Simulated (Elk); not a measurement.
# Electronic structure of magnetic NaFeO2

Aim: the bands and densities of states of NaFeO2 in the lowest state of several starts.

Main program and level: Elk 11.2.3 (patched build); PBE with U = 4.50 eV on Fe d; all-electron APW+lo, Dirac cores, scalar-relativistic bands.

The database entry behind the starting cell differs from later determinations by our own check (an axis about 1.0 % short against later determinations), so it need not match the best structure at ambient conditions.

**1. The starting structure**

Symmetry: R-3m, No. 166, trigonal system. Conventional cell: a = 3.019 Å, b = 3.019 Å, c = 15.934 Å, α = 90.00°, β = 90.00°, γ = 120.00°. Nearest to Na lie 6 O at 2.49 Å. Fe has 6 O at 1.95 Å nearest. O has 3 Fe at 1.95 Å and 3 Na at 2.49 Å nearest. Farther neighbours and most contacts between anions are not listed.

**2. The magnetic state**

Bands and densities of states are read from a converged potential, so the magnetic state comes first.

This is the lowest of the starts that converged (antiferro q=(0,0,1/2) +-). Its cell is doubled, so bands are folded, the special points are those of the doubled cell and densities of states count per doubled cell.

The last three numbers of an atom's line are a seed field in its sphere. It points against the wanted moment and shrinks by the factor reducebf each loop.

The input, elk.in:

```
tasks
  0

xctype
  20

rgkmax
  7.0

nempty
  8

swidth
  0.001837

reducebf
  0.6

epsengy
  1e-05

maxscl
  100

lmaxi
  3

spinpol
  .true.

sppath
  './'

avec
  2.85229378949 1.64677258704 10.03700906533
  -2.85229378949 1.64677258704 10.03700906533
  0.00000000000 -6.58709034853 20.07401813066

atoms
  3
  'Na.in'
  2
  0.0000000000 0.0000000000 0.0000000000   0.000000 0.000000 0.000000
  0.0000000000 0.0000000000 0.5000000000   0.000000 0.000000 0.000000
  'Fe.in'
  2
  0.5000000000 0.5000000000 0.2500000000   0.000000 0.000000 -0.400000
  0.5000000000 0.5000000000 0.7500000000   0.000000 0.000000 0.400000
  'O.in'
  4
  0.7780000000 0.7780000000 0.3890000000   0.000000 0.000000 0.000000
  0.7780000000 0.7780000000 0.8890000000   0.000000 0.000000 0.000000
  0.2220000000 0.2220000000 0.1110000000   0.000000 0.000000 0.000000
  0.2220000000 0.2220000000 0.6110000000   0.000000 0.000000 0.000000

ngridk
  10 10 5

dft+u
  1 1
  2 2 0.165372 0.000000
```

Run with:

```bash
$ OMP_NUM_THREADS=8 elk
```

Numbers of over 12 decimals in the logs are rounded to 6 here.

Log:

```text
Warning(init1): few empty states an atom for a second variation :    8.000000000
 they are its basis, with spin, DFT+U, afieldc (12 by default), in Hartree-Fock and RDMFT; 30 and more for pressures
Warning(gndstate): forces or DFT+U at lmaxo under 8 : 6
  [figures from our tests cut]: type lmaxo 8 and lmaxapw 10

--- INFO.OUT ---
┌─────────────────────────┐
│ Elk code version 11.2.3 │
└─────────────────────────┘

All units are atomic (Hartree, Bohr, etc.)

┌─────────────────────────────────────────────────┐
│ Ground-state run starting from atomic densities │
└─────────────────────────────────────────────────┘

Lattice vectors :
   2.852293789       1.646772587       10.03700907
  -2.852293789       1.646772587       10.03700907
   0.000000000      -6.587090349       20.07401813

Species : 1 (Na)
 parameters loaded from : Na.in
 name : sodium
 nuclear charge    :   -11.00000000
 electronic charge :    11.00000000
 atomic mass :    41907.78703
 muffin-tin radius :    2.200000000
 number of radial points in muffin-tin :    793
 inner part over the whole radius :   0.9883648912E-02
 number on inner part of muffin-tin    :    551
 approximate nuclear radius :   0.5574345702E-04
 number of mesh points to nuclear radius :    238
 atomic positions (lattice), magnetic fields (Cartesian) :
  1 :   0.00000000  0.00000000  0.00000000    0.00000000  0.00000000  0.00000000
  2 :   0.00000000  0.00000000  0.50000000    0.00000000  0.00000000  0.00000000

Species : 2 (Fe)
 parameters loaded from : Fe.in
 name : iron
 nuclear charge    :   -26.00000000
 electronic charge :    26.00000000
 atomic mass :    101799.2075
 muffin-tin radius :    2.080570886
 number of radial points in muffin-tin :    993
 inner part over the whole radius :   0.9850410839E-02
 number on inner part of muffin-tin    :    697
 approximate nuclear radius :   0.7160107270E-04
 number of mesh points to nuclear radius :    335
 atomic positions (lattice), magnetic fields (Cartesian) :
  1 :   0.50000000  0.50000000  0.25000000    0.00000000  0.00000000 -0.40000000
  2 :   0.50000000  0.50000000 -0.25000000    0.00000000  0.00000000  0.40000000

Species : 3 (O)
 parameters loaded from : O.in
 name : oxygen
 nuclear charge    :   -8.000000000
 electronic charge :    8.000000000
 atomic mass :    29165.12205
 muffin-tin radius :    1.560428165
 number of radial points in muffin-tin :    593
 inner part over the whole radius :   0.9911600907E-02
 number on inner part of muffin-tin    :    406
 approximate nuclear radius :   0.5115538663E-04
 number of mesh points to nuclear radius :    175
 atomic positions (lattice), magnetic fields (Cartesian) :
  1 :  -0.22200000 -0.22200000  0.38900000    0.00000000  0.00000000  0.00000000
  2 :  -0.22200000 -0.22200000 -0.11100000    0.00000000  0.00000000  0.00000000
  3 :   0.22200000  0.22200000  0.11100000    0.00000000  0.00000000  0.00000000
  4 :   0.22200000  0.22200000 -0.38900000    0.00000000  0.00000000  0.00000000

Total number of atoms per unit cell :    8
Total muffin-tin volume :    228.3176277
 ratio of muffin-tin to unit cell volume :   0.4035766172

Spin treatment :
 spin-polarised
 global magnetic field (Cartesian) :    0.000000000       0.000000000       0.000000000
 collinear magnetisation in z-direction

Number of Bravais lattice symmetries :    4
Number of crystal symmetries         :    8
Crystal has inversion symmetry
Real symmetric eigensolver will be used

k-point grid :     10    10     5
k-point offset :    0.000000000       0.000000000       0.000000000
k-point set is reduced with full crystal symmetry group
Total number of k-points :      141

Muffin-tin radius times maximum |G+k| :    7.000000000
 using average radius
Maximum |G+k| for APW functions       :    3.783054158
Maximum (1/2)|G+k|²                   :    7.155749380
Maximum |G| for potential and density :    12.00000000
Constant for pseudocharge density :    7
 order of it for each species :   14  14  14
 order of it for pair densities of each species (exact exchange by exxq0 0: 14) :   14  12   5
Radial integration step length :    1

G-vector grid sizes :     42    42    81
Number of G-vectors :    16493

Maximum angular momentum used for
 APW functions            :    8
 outer part of muffin-tin :    6
 inner part of muffin-tin :    3

Number of empty states         :     64
Total number of valence states :    204
Total number of core states    :     32

Third-order local-orbitals added for an l without core states : T
Total number of local-orbitals :    100

Exchange-correlation functional :     20     0     0
 Perdew-Burke-Ernzerhof, Phys. Rev. Lett. 77, 3865 (1996)
 gradient requirement :    1
 generalised gradient approximation (GGA)

DFT+U calculation
 fully localised limit (FLL)
 see Phys. Rev. B 52, R5467 (1995)
 species : 2 (Fe), l = 2, U =   0.16537200, J =   0.00000000

Smearing type :    3
 Fermi-Dirac
Smearing width :   0.1837000000E-02
Effective electronic temperature (K) :    580.0787206

Mixing type :    3
 Broyden mixing, J. Phys. A: Math. Gen. 17, L317 (1984)

Kohn-Sham potential initialised from atomic data

┌──────────────────────────────┐
│ Self-consistent loop started │
└──────────────────────────────┘

┌─────────────────┐
│ Loop number : 1 │
└─────────────────┘

Energies :
 Fermi                       :     0.126342
 sum of occupied eigenvalues :     -1806.1564263309
 electron kinetic            :      3204.6328797308
 core electron kinetic       :      2758.6196196813
 Coulomb                     :     -6201.6520704598
 Coulomb potential           :     -4781.2280519779
 nuclear-nuclear             :     -499.95702175933
 electron-nuclear            :     -6638.9799858908
 Hartree                     :      937.28493719028
 Madelung                    :     -3811.0380444709
 xc potential                :     -229.16991398245
 xc effective B-field        :    -0.566547
 external B-field            :      0.000000
 exchange                    :     -171.14798367037
 correlation                 :     -4.268789
 DFT+U                       :     0.661060
 electron entropic           :    -0.12939495653809E-02
 total energy                :     -3171.7761977849
 (external B-field energy excluded from total)

Density of states at Fermi energy :    106.6928405
 (states/Hartree/unit cell)

Estimated indirect band gap :   0.1788635312E-03
 from k-point 72 to k-point 81
Estimated direct band gap   :   0.1705058708E-02
 at k-point 16

Charges :
 core                        :    32.00000000
 valence                     :    74.00000000
 interstitial                :    8.484392265
 muffin-tins (core leakage)
  species : 1 (Na)
   atom 1                    :    10.02044881     ( -0.9715865668E-07)
   atom 2                    :    10.02044881     ( -0.9715865668E-07)
  species : 2 (Fe)
   atom 1                    :    23.65480241     ( -0.2176080702E-06)
   atom 2                    :    23.65480241     ( -0.2176080702E-06)
  species : 3 (O)
   atom 1                    :    7.541276324     ( -0.9324252748E-07)
   atom 2                    :    7.541276324     ( -0.9324252748E-07)
   atom 3                    :    7.541276324     ( -0.9324252748E-07)
   atom 4                    :    7.541276324     ( -0.9324252748E-07)
 total in muffin-tins        :    97.51560773
 total calculated charge     :    105.9958230
 total charge                :    106.0000000
 error                       :   0.4176997033E-02

Moments :
 interstitial                :  -0.1624711317E-16
 muffin-tins
  species : 1 (Na)
   atom 1                    :    0.000000000
   atom 2                    :    0.000000000
  species : 2 (Fe)
   atom 1                    :    3.646472483
   atom 2                    :   -3.646472483
  species : 3 (O)
   atom 1                    :   0.3911337597E-01
   atom 2                    :  -0.3911337597E-01
   atom 3                    :   0.3911337597E-01
   atom 4                    :  -0.3911337597E-01
 total in muffin-tins        :    0.000000000
 total moment                :  -0.1624711317E-16

[... earlier loops left out ...]

┌──────────────────┐
│ Loop number : 26 │
└──────────────────┘

Energies :
 Fermi                       :     0.235508
 sum of occupied eigenvalues :     -1796.5394478302
 electron kinetic            :      3206.4046165235
 core electron kinetic       :      2758.2056456294
 Coulomb                     :     -6203.3807844108
 Coulomb potential           :     -4776.1070926648
 nuclear-nuclear             :     -499.95702175933
 electron-nuclear            :     -6647.3854743689
 Hartree                     :      943.96171171744
 Madelung                    :     -3815.3272380784
 xc potential                :     -226.09830600228
 xc effective B-field        :    -0.738666
 external B-field            :      0.000000
 exchange                    :     -170.92263181458
 correlation                 :     -4.281680
 DFT+U                       :     0.779988
 electron entropic           :    -0.19323807001567E-09
 total energy                :     -3171.4004915475
 (external B-field energy excluded from total)

Density of states at Fermi energy :   0.3009317360E-05
 (states/Hartree/unit cell)

Estimated indirect band gap :   0.6407001742E-01
 from k-point 127 to k-point 71
Estimated direct band gap   :   0.6696099963E-01
 at k-point 127

Charges :
 core                        :    32.00000000
 valence                     :    74.00000000
 interstitial                :    9.268367699
 muffin-tins (core leakage)
  species : 1 (Na)
   atom 1                    :    10.09234676     ( -0.9715865890E-07)
   atom 2                    :    10.09234676     ( -0.9715865890E-07)
  species : 2 (Fe)
   atom 1                    :    24.06917047     ( -0.2176091822E-06)
   atom 2                    :    24.06917047     ( -0.2176091822E-06)
  species : 3 (O)
   atom 1                    :    7.102149456     ( -0.8715985933E-07)
   atom 2                    :    7.102149456     ( -0.8715985933E-07)
   atom 3                    :    7.102149456     ( -0.8715985933E-07)
   atom 4                    :    7.102149456     ( -0.8715985933E-07)
 total in muffin-tins        :    96.73163230
 total calculated charge     :    105.9963129
 total charge                :    106.0000000
 error                       :   0.3687086683E-02

Moments :
 interstitial                :  -0.4745273374E-16
 muffin-tins
  species : 1 (Na)
   atom 1                    :    0.000000000
   atom 2                    :    0.000000000
  species : 2 (Fe)
   atom 1                    :    4.131545611
   atom 2                    :   -4.131545611
  species : 3 (O)
   atom 1                    :   0.7615220128E-01
   atom 2                    :  -0.7615220128E-01
   atom 3                    :   0.7615220128E-01
   atom 4                    :  -0.7615220128E-01
 total in muffin-tins        :    0.000000000
 total moment                :  -0.4745273374E-16

┌──────────────────────────────┐
│ Self-consistent loop stopped │
└──────────────────────────────┘

Warning : forces or DFT+U at lmaxo under 8 : 6

Wrote STATE.OUT
```

Elapsed: 27 min, on 8 threads of Arm Neoverse V1, shared host; peak memory 1.1 GiB.

Spin moment in the muffin-tin sphere by atom:

```
atom  spin moment in the muffin-tin sphere (μB)
 Na1                                       0.00
 Na2                                       0.00
 Fe3                                       4.13
 Fe4                                      -4.13
  O5                                       0.08
  O6                                      -0.08
  O7                                       0.08
  O8                                      -0.08
```

Numbers from this step:

| Quantity | Value |
| --- | --- |
| density of states at the Fermi level | 1.11e-7 states/eV/cell |
| moment between the spheres | 0 μB |
| magnetization | 0 μB |
| final state | antiferromagnetic |

[end of part 1 of 2]

[Logs and program files are shortened in this print: banners, set-up blocks, solver, clock and traceback lines can be left out without a mark of their own.]

[Logs are printed without paths, hosts, clocks, repeated set-up lines and the standing remarks that a program may print on its own settings, such as how far it seeks lower states.]

[Hosts, paths, dates, database ids (printed as entryN), source tags and the programs' standing remarks are cut or masked in the printed files.]

[Where a cell is said to come from a database of computed structures, the database is the Materials Project.]
